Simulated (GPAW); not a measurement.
# CsI (Pm-3m): dielectric function, part 2 of 2

What do local fields and a kernel do to the response of CsI (Pm-3m)?

GPAW 26.7.0; LDA and many-body steps on it, plane waves.

So far. Step 4 (ALDA response): The static value is 3.46. Step 5 (RPA response, local-field cutoff (6×6×6 mesh, 126 …): The static value is 3.20.

**6. RPA response, fewer bands (6×6×6 mesh, 13 bands, screening to 50 eV, broadening 0.2 eV)**

Level of this step: linear response, RPA, on LDA, plane waves, PAW (GPAW).

Input file run.py:

```python
import json
import numpy as np
from gpaw.mpi import world
from gpaw.response.df import DielectricFunction

df = DielectricFunction('full.gpw',
    ecut=50,
    nbands=13,
    eta=0.2,
    frequencies={'type': 'nonlinear', 'domega0': 0.05, 'omega2': 10.0},
    intraband=False,
    txt='df.txt')
res = {'optical': {}, 'eels': []}
for d in 'x':
    y0, y = df.get_dielectric_function(direction=d, xc='RPA', filename=None)
    res['optical'][d] = [y0.real, y0.imag, y.real, y.imag]
res['w'] = df.get_frequencies()
for q_c in []:
    res['eels'].append(df.get_eels_spectrum(q_c=q_c, xc='RPA', filename=None))

if world.rank == 0:
    with open('result.json', 'w') as f:
        json.dump(res, f, default=lambda x: x.tolist())
```

Run with:

```sh
$ mpirun -n 4 gpaw python run.py
```

Numbers of over 12 decimals in the logs are rounded to 6 here.

Log:

```text
Using integrator: PointIntegrator
NonLinearFrequencyDescriptor(from 0.000 to 29.864 eV, 268 points)
Nonperiodic BCs:  [False False False]
Using integrator: PointIntegrator
NonLinearFrequencyDescriptor(from 0.000 to 29.864 eV, 268 points)
Nonperiodic BCs:  [False False False]

Calculating chi0 body with:
    Ground state adapter containing:
    Number of spins: 1
    Number of kpoints: 216
    Number of irreducible kpoints: 20
    Number of completely occupied states: 8
    Number of partially occupied states: 8
    Occupied states memory: 1.6875 M / cpu

[...]
Ground state adapter containing:
    Number of spins: 1
    Number of kpoints: 216
    Number of irreducible kpoints: 20
    Number of completely occupied states: 8
    Number of partially occupied states: 8
    Occupied states memory: 1.6875 M / cpu

    Linear response parametrization:
    Number of frequency points: 268
    Planewave cutoff: 50.0
    Number of bands: 13
    Number of planewaves: 81
    Broadening (eta): 0.2
Integrating chi0 head and wings.

Symmetries of q_c:
    Direct symmetries (Uq -> q): 48
    Indirect symmetries (TUq -> q): 0
In total 48 allowed symmetries.

  [... matrices ...]
20 groups of equivalent kpoints. 90.740741% reduction.

Integral kind: spectral function wings
```

The job ended after 4.1 s (4 MPI ranks of Arm Neoverse V1, shared host; peak memory 0.67 GiB).

Numbers from this step:

| Property | Result |
| --- | --- |
| ε at zero frequency | 2.954 |
| the same without local fields | 3.258 |

**7. RPA response, scissors (6×6×6 mesh, 126 bands, screening to 50 eV, broadening 0.2 eV)**

run.py, as its differences from that of step 6:

```diff
@@ -7,3 +7,3 @@
     ecut=50,
-    nbands=13,
+    nbands=126,
     eta=0.2,
@@ -11,2 +11,3 @@
     intraband=False,
+    eshift=0.5,
     txt='df.txt')
```

Run with:

```sh
$ mpirun -n 4 gpaw python run.py
```

Log:

```text
Using integrator: PointIntegrator
NonLinearFrequencyDescriptor(from 0.000 to 85.992 eV, 378 points)
Nonperiodic BCs:  [False False False]
Using integrator: PointIntegrator
NonLinearFrequencyDescriptor(from 0.000 to 85.992 eV, 378 points)
Nonperiodic BCs:  [False False False]

Calculating chi0 body with:
    Ground state adapter containing:
    Number of spins: 1
    Number of kpoints: 216
    Number of irreducible kpoints: 20
    Number of completely occupied states: 8
    Number of partially occupied states: 8
    Occupied states memory: 1.6875 M / cpu

[...]
Ground state adapter containing:
    Number of spins: 1
    Number of kpoints: 216
    Number of irreducible kpoints: 20
    Number of completely occupied states: 8
    Number of partially occupied states: 8
    Occupied states memory: 1.6875 M / cpu

    Linear response parametrization:
    Number of frequency points: 378
    Planewave cutoff: 50.0
    Number of bands: 126
    Number of planewaves: 81
    Broadening (eta): 0.2
Integrating chi0 head and wings.

Symmetries of q_c:
    Direct symmetries (Uq -> q): 48
    Indirect symmetries (TUq -> q): 0
In total 48 allowed symmetries.

  [... matrices ...]
20 groups of equivalent kpoints. 90.740741% reduction.

Integral kind: spectral function wings
```

Run time: 7.1 s. Hardware: 4 MPI ranks; peak memory 1.3 GiB.

Numbers from this step:

* ε at zero frequency: 3.077
* the same without local fields: 3.679

The static value is 3.08.

**8. RPA response, unknown integration mode (6×6×6 mesh, 126 bands, screening to 30 eV, broadening 0.2 eV)**

run.py, as its differences from that of step 7:

```diff
@@ -6,3 +6,3 @@
 df = DielectricFunction('full.gpw',
-    ecut=50,
+    ecut=30,
     nbands=126,
@@ -11,3 +11,3 @@
     intraband=False,
-    eshift=0.5,
+    integrationmode='gaussian',
     txt='df.txt')
```

Run with:

```sh
$ mpirun -n 4 gpaw python run.py
```

Log:

```text

--- the script ended with ---
ValueError: Integration mode "gaussian" not implemented.
```

Wall time 13 s (4 MPI ranks); peak memory 0.56 GiB.

The run stopped with an error after 13 s.

The program's words: ValueError: Integration mode "gaussian" not implemented.

The fault put into this input: unknown integration mode.

**9. The runs together**

Times are wall times on 4 MPI ranks of Arm Neoverse V1, shared host, good to a factor of about two.

| run | ε(0) | without local fields | time |
| --- | --- | --- | --- |
| RPA response | 3.21 | 3.87 | 24 s |
| ALDA response | 3.46 | 3.87 | 14 s |
| RPA response, local-field cutoff (6×6×6 mesh, 126 bands, screening to 100 eV, broadening 0.2 eV) | 3.20 | 3.87 | 21 s |
| RPA response, fewer bands (6×6×6 mesh, 13 bands, screening to 50 eV, broadening 0.2 eV) | 2.95 | 3.26 | 4.1 s |
| RPA response, scissors (6×6×6 mesh, 126 bands, screening to 50 eV, broadening 0.2 eV) | 3.08 | 3.68 | 7.1 s |

**10. Outcome**

| Property | Result |
| --- | --- |
| RPA response | ε(0) 3.21 |
| ALDA response | ε(0) 3.46 |
| RPA response, local-field cutoff (6×6×6 mesh, 126 bands, screening to 100 eV, broadening 0.2 eV) | ε(0) 3.20 |
| RPA response, fewer bands (6×6×6 mesh, 13 bands, screening to 50 eV, broadening 0.2 eV) | ε(0) 2.95 |
| RPA response, scissors (6×6×6 mesh, 126 bands, screening to 50 eV, broadening 0.2 eV) | ε(0) 3.08 |

What this shows: In the optical limit the electronic ε(0) is 3.21, against 3.87 without local fields. ALDA response: ε(0) = 3.46. RPA response, local-field cutoff (6×6×6 mesh, 126 bands, screening to 100 eV, broadening 0.2 eV): ε(0) = 3.20. RPA response, fewer bands (6×6×6 mesh, 13 bands, screening to 50 eV, broadening 0.2 eV): ε(0) = 2.95. RPA response, scissors (6×6×6 mesh, 126 bands, screening to 50 eV, broadening 0.2 eV): ε(0) = 3.08. ε(0) converges slowly with a Γ-centred mesh, and this one is not shown settled. Unless a shift is named, the levels are those of the density functional, and only a kernel with a long-range part can bind an exciton.

[Paths, hosts, dates, memory and timing lines, banners, echoed tables and standing remarks are left out of the program output.]

[Logs are printed without paths, hosts, clocks, repeated set-up lines and the standing remarks that a program may print on its own settings, such as how far it seeks lower states.]

[Runs of the session that timed out or met a known fault of the program may be left out.]

[Hosts, paths, dates, database ids (printed as entryN), source tags and the programs' standing remarks are cut or masked in the printed files.]
